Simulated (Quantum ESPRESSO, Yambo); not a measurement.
An input for Yambo 5.3.0 (CsSnBr3 (Pm-3m)):

```
HF_and_locXC
gw0
dyson
ppa
em1d
rim_cut
RandQpts= 1000000
RandGvec= 1 RL
EXXRLvcs= 84 Ry
VXCRLvcs= 336 Ry
Chimod= "HARTREE"
% BndsRnXp
 1 | 161 |
%
NGsBlkXp= 7 Ry
% LongDrXp
 1 | 1 | 1 |
%
% GbndRnge
 1 | 161 |
%
DysSolver= "n"
ExtendOut
PPAPntXp= 27.21138 eV
% QPkrange
 10 | 10 | 40 | 43 |
 1 | 1 | 40 | 43 |
%
GDamping= 0.01 eV
```

```sh
OMP_NUM_THREADS=1 mpirun -n 16 yambo -F gw5.in -J gw5,gw1_W -C gw5 > gw5.log
```

The stored states that it reads are on a 4×4×4 mesh. The structure is cubic, space group Pm-3m (No. 221). Conventional cell: a = 5.796 Å, b = 5.796 Å, c = 5.796 Å, α = 90.00°, β = 90.00°, γ = 90.00°. Nearest to Cs lie 12 Br at 4.10 Å. Sn has 6 Br at 2.90 Å nearest. Nearest to Br lie 2 Sn at 2.90 Å and 4 Cs at 4.10 Å. Farther neighbours and most contacts between anions are not listed.

How long will it take on 16 MPI ranks of Arm Neoverse V2, shared host, and how much memory?

It took 56 s; on shared hardware allow 28 s to 1.9 min. Peak host memory was 19 GiB.

The screening grows as filled bands × empty bands × pairs of k points, times the square of the screening basis for the matrix.

[Paths, hosts, dates, memory and timing lines, banners, echoed tables and standing remarks are left out of the program output.]

[Logs are printed without paths, hosts, clocks, repeated set-up lines and the standing remarks that a program may print on its own settings, such as how far it seeks lower states.]

[Runs of the session that timed out or met a known fault of the program may be left out.]

[Hosts, paths, dates, database ids (printed as entryN), source tags and the programs' standing remarks are cut or masked in the printed files.]

[This study's Quantum ESPRESSO runs used version 7.5.]
